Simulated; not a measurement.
## Ti2CF2 (model structure): what the settings do to the optical spectrum

How far do the settings move the optical read-outs of Ti2CF2 (model structure)? The cell was made here by substitution or stacking, whether or not such a phase is known.

Calculated with an electronic-structure code; DFT, PBE, plane-wave PAW, default files, scalar-relativistic, independent-particle optical response without local fields.

This is a report of a sequence of runs, with most program output left out.

## Step 1: Starting point

The cell holds 5 atoms: 2 Ti, 2 F and 1 C. Cell: a = 2.797 Å, b = 2.797 Å, c = 33.401 Å, α = 90.0°, β = 90.0°, γ = 120.0°. All Cl replaced by F in a single layer of Ti2CCl2. Vacuum lies along c. The height across the vacuum is the one that the program set for its solve, not the one typed.

## Step 2: Relaxation

The structure was built or cut out here, so it is relaxed before any spectrum is computed.

This step: DFT, PBE, plane-wave PAW, default files, scalar-relativistic, relaxation.

The input, input.yaml:

```yaml
crystal:
  lattice:
    - [2.79723314, 0.0, 0.0]
    - [-1.39861657, 2.42247496, 0.0]
    - [0.0, 0.0, 21.54955126]
  atoms:
    - { symbol: Ti, position: [0.0, 0.0, 0.54366891] }
    - { symbol: Ti, position: [0.66666667, 0.33333333, 0.45633109] }
    - { symbol: F, position: [0.0, 0.0, 0.38862038] }
    - { symbol: F, position: [0.66666667, 0.33333333, 0.61137962] }
    - { symbol: C, position: [0.33333333, 0.66666667, 0.5] }
  periodic: [true, true, false]
kpoints:
  mp_grid: { grid: [11, 11, 1] }
scf:
  occupations: { method: fermi_dirac, width: 0.05 }
hamiltonian:
  xc: pbe
  pseudopotentials: { kind: paw }
output:
  forces: true
  stress: true
relax:
  f_tol: 0.02
  max_steps: 50
  cell: {}
```

Launch:

```bash
dft run input.yaml --threads 4 --pin off --max-ram 8192MiB --backend cpu --events-out ev --progress --plain --runs-dir out
```

The job ended after 13 s (4 threads of AMD EPYC 7R13 (Zen 3), shared host; peak memory 0.71 GiB).

With the open boundary the program solves in a cell lengthened to 33.4 Å along the normal; volumes below are of that cell.

Step by step:

```csv
step,energy less that of the first step (eV),largest force component (eV/Å),volume (Å³)
1,0.0000,12.0308,226.33
2,-3.1112,3.4714,249.34
3,-3.5516,0.9743,258.30
4,-3.6104,0.0878,265.96
5,-3.6131,0.0069,264.84
6*,-3.7090,0.0144,264.84
7,-3.7148,0.0647,269.99
8,-3.7156,0.0075,269.70
9*,-3.7193,0.0070,269.70
```

Relaxation steps marked * repeat the geometry before them on a plane-wave basis chosen anew for their cell, so energy and pressure can jump there.

Forces are held to the 12 operations that the run works with; a distortion that breaks them can't arise in this run.

```csv
cell as run,before,after,change
a (Å),2.797,3.053,+9.2 %
b (Å),2.797,3.053,+9.2 %
```

The atoms that moved most (Å, along periodic axes as changes of fractional coordinates times the final cell, across vacuum about the mean position):

```csv
atom,dx,dy,dz,length
Ti1,0.000,0.000,0.197,0.197
Ti2,0.000,0.000,-0.197,0.197
F3,0.000,0.000,0.009,0.009
F4,0.000,0.000,-0.009,0.009
```

Final coordinates:

```cif
data_structure
_symmetry_space_group_name_H-M 'P 1'
_symmetry_Int_Tables_number 1
_cell_length_a 3.0535
_cell_length_b 3.0535
_cell_length_c 33.4007
_cell_angle_alpha 90.000
_cell_angle_beta 90.000
_cell_angle_gamma 120.000
_cell_volume 269.70
loop_
_atom_site_label
_atom_site_type_symbol
_atom_site_fract_x
_atom_site_fract_y
_atom_site_fract_z
_atom_site_occupancy
Ti1 Ti 0.00000 0.00000 0.35667 1
Ti2 Ti 0.66667 0.33333 0.28852 1
F3 F 0.00000 0.00000 0.25100 1
F4 F 0.66667 0.33333 0.39418 1
C5 C 0.33333 0.66667 0.32259 1
```

The relaxation ends with a largest force component of 0.0070 eV/Å.

## Step 3: Spectrum

The spectrum is a sum over vertical transitions between filled and empty bands at the fixed density, so many empty bands are needed.

This step: DFT, PBE, plane-wave PAW, default files, scalar-relativistic, independent-particle optical response without local fields.

The input, input.yaml:

```yaml
crystal:
  lattice:
    - [3.0534981321, 0.0, 0.0]
    - [-1.526749066, 2.6444069528, 0.0]
    - [0.0, 0.0, 19.78]
  atoms:
    - { symbol: Ti, position: [0.0, 0.0, 0.5575391489] }
    - { symbol: Ti, position: [0.6666666667, 0.3333333333, 0.4424608511] }
    - { symbol: F, position: [0.0, 0.0, 0.3791148915] }
    - { symbol: F, position: [0.6666666667, 0.3333333333, 0.6208851085] }
    - { symbol: C, position: [0.3333333333, 0.6666666667, 0.5] }
kpoints:
  mp_grid: { grid: [13, 13, 1] }
scf:
  occupations: { method: fermi_dirac, width: 0.05 }
hamiltonian:
  xc: pbe
  pseudopotentials: { kind: paw }
output:
  optics:
    e_range: [0, 20]
    de: 0.05
    sigma: 0.1
    drude_damping: 0.05
    nscf_kmesh: { grid: [18, 18, 1] }
    bands: { spectra_wanted_up_to: 20 }
```

The job ended after 32 s (4 threads; peak memory 1.4 GiB).

This run has no spin polarisation, although Ti can carry a moment.

This step gave:

```
strongest absorbance peak                           : 5.403 eV
peak absorbance                                     : 26.37 %
bands summed                                        : 84
spectra valid up to                                 : 27.90 eV
program's estimate of the k-sum error in Im epsilon : 0.19 %
electrons in the f-sum                              : 24.01
```

The absorbance of the free sheet, E ∥ x or y has structure finer than the step of the table below, so its rows give means over 1 eV, whole bins alone (the curve runs from 0.3 to 20 eV). Peaks (eV: height): 5.4: 26.4, 8.7: 23.7, 13.8: 8.38, 19.4: 8.21.

Table of absorbance of the free sheet, E ∥ x or y by photon energy; means over each step:

```csv
photon energy (eV),"absorbance of the free sheet, E ∥ x or y (%)"
1,1.82
2,2.39
3,2.72
4,3.21
5,13.0
6,10.8
7,6.24
8,9.51
9,12.5
10,4.25
11,5.69
12,7.56
13,6.99
14,7.01
15,5.97
16,5.59
17,6.71
18,6.81
19,7.36
```

## Step 4: Open boundary along the normal

A sheet's results per area should not hang on the cell's height; this step tests that.

Changes to input.yaml since step 3:

```diff
@@ -11,2 +11,3 @@
     - { symbol: C, position: [0.3333333333, 0.6666666667, 0.5] }
+  periodic: [true, true, false]
 kpoints:
```

The job ended after 63 s (4 threads; peak memory 1.8 GiB; 3.9 min of CPU time).

Numbers from this step:

- bands summed: 112
- spectra valid up to: 29.02 eV
- electrons in the f-sum: 24.57

The absorbance of the free sheet has structure finer than the step of the table below, so its rows give means over 0.5 eV, whole bins alone (the curve runs from 0.3 to 20 eV). Peaks (eV: height): base run 5.40: 26.4, 8.65: 23.7, 13.85: 8.38, 19.45: 8.21; open boundary along the normal 5.40: 26.4, 8.65: 23.7, 13.85: 8.32.

The runs together. Table of absorbance of the free sheet by photon energy; means over each step:

```csv
photon energy (eV),base run (%),open boundary along the normal (%)
1.0,1.39,1.39
1.5,1.19,1.19
2.0,2.65,2.65
2.5,2.74,2.74
3.0,3.05,3.05
3.5,1.94,1.93
4.0,2.48,2.48
4.5,5.95,5.95
5.0,10.7,10.7
5.5,22.9,22.9
6.0,7.12,7.12
6.5,7.74,7.74
7.0,6.40,6.40
7.5,4.55,4.54
8.0,9.30,9.30
8.5,18.2,18.2
9.0,11.5,11.5
9.5,4.95,4.93
10.0,3.97,3.97
10.5,5.01,5.03
11.0,5.39,5.32
11.5,7.43,7.46
12.0,7.39,7.50
12.5,7.10,7.00
13.0,7.07,7.01
13.5,7.06,7.07
14.0,7.24,7.45
14.5,6.78,6.72
15.0,5.66,5.44
15.5,5.49,5.62
16.0,5.37,5.52
16.5,6.32,6.08
17.0,7.00,7.07
17.5,6.48,6.64
18.0,6.74,6.82
18.5,7.10,6.91
19.0,7.25,6.89
19.5,7.26,7.58
```

The strongest peak stays at 5.40 eV, at 2.0 times the base run's time.

## Step 5: Line width, 0.2 eV

Only the lines' width or shape changes, not the transitions.

Changes to input.yaml since step 4:

```diff
@@ -11,3 +11,2 @@
     - { symbol: C, position: [0.3333333333, 0.6666666667, 0.5] }
-  periodic: [true, true, false]
 kpoints:
@@ -23,3 +22,3 @@
     de: 0.05
-    sigma: 0.1
+    sigma: 0.2
     drude_damping: 0.05
```

It took 31 s on 4 threads; peak memory 1.4 GiB; 2 min of CPU time.

This step gave:

* strongest absorbance peak: 5.429 eV
* peak absorbance: 24.24 %
* bands summed: 85
* spectra valid up to: 27.85 eV
* program's estimate of the k-sum error in Im epsilon: 0.11 %
* electrons in the f-sum: 24.17

The absorbance of the free sheet has structure finer than the step of the table below, so its rows give means over 0.5 eV, whole bins alone (the curve runs from 0.3 to 20 eV). Peaks (eV: height): base run 5.40: 26.4, 8.65: 23.7, 13.85: 8.38, 19.45: 8.21; line width, 0.2 eV 5.45: 24.2, 8.65: 20.0, 19.30: 7.86.

The runs together. The absorbance of the free sheet by photon energy; means over each step:

```csv
photon energy (eV),base run (%),"line width, 0.2 eV (%)"
1.0,1.39,1.53
1.5,1.19,1.23
2.0,2.65,2.56
2.5,2.74,2.81
3.0,3.05,2.98
3.5,1.94,1.99
4.0,2.48,2.66
4.5,5.95,5.78
5.0,10.7,11.4
5.5,22.9,21.7
6.0,7.12,8.31
6.5,7.74,7.61
7.0,6.40,6.36
7.5,4.55,4.76
8.0,9.30,9.38
8.5,18.2,17.6
9.0,11.5,12.1
9.5,4.95,5.12
10.0,3.97,4.05
10.5,5.01,4.94
11.0,5.39,5.46
11.5,7.43,7.33
12.0,7.39,7.45
12.5,7.10,7.16
13.0,7.07,7.04
13.5,7.06,7.12
14.0,7.24,7.17
14.5,6.78,6.70
15.0,5.66,5.75
15.5,5.49,5.49
16.0,5.37,5.43
16.5,6.32,6.30
17.0,7.00,6.91
17.5,6.48,6.52
18.0,6.74,6.77
18.5,7.10,7.05
19.0,7.25,7.28
19.5,7.26,7.26
```

The strongest peak goes from 5.40 to 5.43 eV, at about the same cost.

## Step 6: Biaxial strain, x +6.0 %, y +6.0 %

How does the response follow a deformation of the cell?

Changes to input.yaml since step 5:

```diff
@@ -2,4 +2,4 @@
   lattice:
-    - [3.0534981321, 0.0, 0.0]
-    - [-1.526749066, 2.6444069528, 0.0]
+    - [3.23670802, 0.0, 0.0]
+    - [-1.61835401, 2.8030713699, 0.0]
     - [0.0, 0.0, 19.78]
@@ -12,3 +12,3 @@
 kpoints:
-  mp_grid: { grid: [13, 13, 1] }
+  mp_grid: { grid: [12, 12, 1] }
 scf:
@@ -22,3 +22,3 @@
     de: 0.05
-    sigma: 0.2
+    sigma: 0.1
     drude_damping: 0.05
```

The job ended after 35 s (4 threads; peak memory 1.4 GiB).

Numbers from this step:

- strongest absorbance peak: 4.631 eV
- peak absorbance: 34.28 %
- bands summed: 89
- spectra valid up to: 26.88 eV
- program's estimate of the k-sum error in Im epsilon: 0.16 %
- electrons in the f-sum: 24.04

The atoms keep their fractional positions in the strained cell; they aren't relaxed.

The absorbance of the free sheet has structure finer than the step of the table below, so its rows give means over 1 eV, whole bins alone (the curve runs from 0.3 to 20 eV). Peaks (eV: height): base run 5.4: 26.4, 8.7: 23.7, 13.8: 8.38, 19.4: 8.21; biaxial strain, x +6.0 %, y +6.0 % 4.7: 34.0, 7.5: 18.8, 15.6: 7.86.

The runs together. Absorbance of the free sheet against photon energy; means over each step:

```csv
photon energy (eV),base run (%),"biaxial strain, x +6.0 %, y +6.0 % (%)"
1,1.82,1.68
2,2.39,2.79
3,2.72,2.54
4,3.21,5.94
5,13.0,13.2
6,10.8,6.85
7,6.24,8.88
8,9.51,10.7
9,12.5,4.18
10,4.25,5.53
11,5.69,6.03
12,7.56,6.39
13,6.99,6.41
14,7.01,4.88
15,5.97,5.90
16,5.59,6.14
17,6.71,5.96
18,6.81,6.31
19,7.36,5.66
```

The strongest peak, at 5.40 eV before, now lies at 4.63 eV, at about the same cost.

## Step 7: Coarser mesh, 12×12×1

A change of the response mesh tests the sum over the zone.

Changes to input.yaml since step 6:

```diff
@@ -2,4 +2,4 @@
   lattice:
-    - [3.23670802, 0.0, 0.0]
-    - [-1.61835401, 2.8030713699, 0.0]
+    - [3.0534981321, 0.0, 0.0]
+    - [-1.526749066, 2.6444069528, 0.0]
     - [0.0, 0.0, 19.78]
@@ -12,3 +12,3 @@
 kpoints:
-  mp_grid: { grid: [12, 12, 1] }
+  mp_grid: { grid: [13, 13, 1] }
 scf:
@@ -24,3 +24,3 @@
     drude_damping: 0.05
-    nscf_kmesh: { grid: [18, 18, 1] }
+    nscf_kmesh: { grid: [12, 12, 1] }
     bands: { spectra_wanted_up_to: 20 }
```

Run time: 17 s. Hardware: 4 threads; peak memory 1.3 GiB.

Numbers from this step:

| Property | Result |
| --- | --- |
| strongest absorbance peak | 5.403 eV |
| peak absorbance | 26.37 % |
| bands summed | 84 |
| spectra valid up to | 27.92 eV |
| program's estimate of the k-sum error in Im epsilon | 0.31 % |
| electrons in the f-sum | 24.02 |

The absorbance of the free sheet has structure finer than the step of the table below, so its rows give means over 1 eV, whole bins alone (the curve runs from 0.3 to 20 eV). Peaks (eV: height): base run 5.4: 26.4, 8.7: 23.7, 13.8: 8.38, 19.4: 8.21; coarser mesh, 12×12×1 5.4: 26.4, 8.7: 23.7, 13.8: 8.37, 19.4: 8.21.

The runs together. Absorbance of the free sheet against photon energy; means over each step:

```csv
photon energy (eV),base run (%),"coarser mesh, 12×12×1 (%)"
1,1.82,1.81
2,2.39,2.39
3,2.72,2.72
4,3.21,3.21
5,13.0,13.0
6,10.8,10.8
7,6.24,6.24
8,9.51,9.52
9,12.5,12.5
10,4.25,4.25
11,5.69,5.69
12,7.56,7.56
13,6.99,6.99
14,7.01,7.01
15,5.97,5.97
16,5.59,5.59
17,6.71,6.71
18,6.81,6.81
19,7.36,7.35
```

The strongest peak stays at 5.40 eV, in 52 % of the base run's time.

## Step 8: Settings drawn wide

A setting or two is moved away from the usual value to see whether the spectrum cares.

Changes to input.yaml since step 7:

```diff
@@ -15,2 +15,3 @@
   occupations: { method: fermi_dirac, width: 0.05 }
+  mixing: { algorithm: anderson, beta: 0.2, ndim: 16 }
 hamiltonian:
@@ -24,3 +25,6 @@
     drude_damping: 0.05
-    nscf_kmesh: { grid: [12, 12, 1] }
+    nscf_kmesh: { grid: [18, 18, 1] }
     bands: { spectra_wanted_up_to: 20 }
+basis:
+  xc_grid: 1
+  ecutwfc: "500 eV"
```

Run time: 38 s. Hardware: 4 threads; peak memory 1.5 GiB; 2.5 min of CPU time.

This step gave:

| Item | Value |
| --- | --- |
| strongest absorbance peak | 5.402 eV |
| spectra valid up to | 27.93 eV |
| program's estimate of the k-sum error in Im epsilon | 0.2 % |

The absorbance of the free sheet has structure finer than the step of the table below, so its rows give means over 0.5 eV, whole bins alone (the curve runs from 0.3 to 20 eV). Peaks (eV: height): base run 5.40: 26.4, 8.65: 23.7, 13.85: 8.38, 19.45: 8.21; settings drawn wide 5.40: 26.4, 8.65: 23.7, 13.85: 8.40, 19.45: 8.24.

The runs together. The absorbance of the free sheet by photon energy; means over each step:

```csv
photon energy (eV),base run (%),settings drawn wide (%)
1.0,1.39,1.39
1.5,1.19,1.19
2.0,2.65,2.65
2.5,2.74,2.74
3.0,3.05,3.05
3.5,1.94,1.93
4.0,2.48,2.48
4.5,5.95,5.95
5.0,10.7,10.7
5.5,22.9,22.9
6.0,7.12,7.11
6.5,7.74,7.74
7.0,6.40,6.40
7.5,4.55,4.55
8.0,9.30,9.31
8.5,18.2,18.2
9.0,11.5,11.4
9.5,4.95,4.95
10.0,3.97,3.97
10.5,5.01,5.01
11.0,5.39,5.39
11.5,7.43,7.43
12.0,7.39,7.39
12.5,7.10,7.10
13.0,7.07,7.08
13.5,7.06,7.06
14.0,7.24,7.24
14.5,6.78,6.76
15.0,5.66,5.68
15.5,5.49,5.49
16.0,5.37,5.38
16.5,6.32,6.31
17.0,7.00,7.00
17.5,6.48,6.47
18.0,6.74,6.74
18.5,7.10,7.11
19.0,7.25,7.23
19.5,7.26,7.30
```

The strongest peak stays at 5.40 eV, at about the same cost.

## Step 9: Runs side by side

Times are for 4 threads of AMD EPYC 7R13 (Zen 3), shared host. The runs compared:

```csv
no.,run,strongest absorbance peak (eV),time,memory (GiB)
1,spectrum,5.403,32 s,1.4
2,open boundary along the normal,5.403,63 s,1.8
3,"line width, 0.2 eV",5.429,31 s,1.4
4,"biaxial strain, x +6.0 %, y +6.0 %",4.631,35 s,1.4
5,"coarser mesh, 12×12×1",5.403,17 s,1.3
6,settings drawn wide,5.402,38 s,1.5
```

## Step 10: Summary of results

```yaml
strongest_absorbance_peak: 5.40 eV
peak_absorbance: 26.4 %
```

What this shows: In the base run the highest peak of the absorbance, the carriers’ rise at the lowest energies apart, is 26.4 % of normally incident light, at 5.40 eV (E ∥ x, up to 20 eV). The carriers' damping of 0.05 eV is typed, not computed; it shapes the response at the lowest energies. The run has no spin polarisation; magnetic order or correlation, untested here, could change the spectrum. In the base run the cell is 19.8 Å high, and the in-plane polarisability is (ε − 1) times that height over 4π; a run in another cell uses its own height. The Fermi-Dirac width of 0.05 eV acts as an electron temperature of 580 K in the carriers' term.

[Logs are printed without paths, hosts, clocks, repeated set-up lines and the standing remarks that a program may print on its own settings, such as how far it seeks lower states.]

[Hosts, paths, dates, database ids (printed as entryN), source tags and the programs' standing remarks are cut or masked in the printed files.]
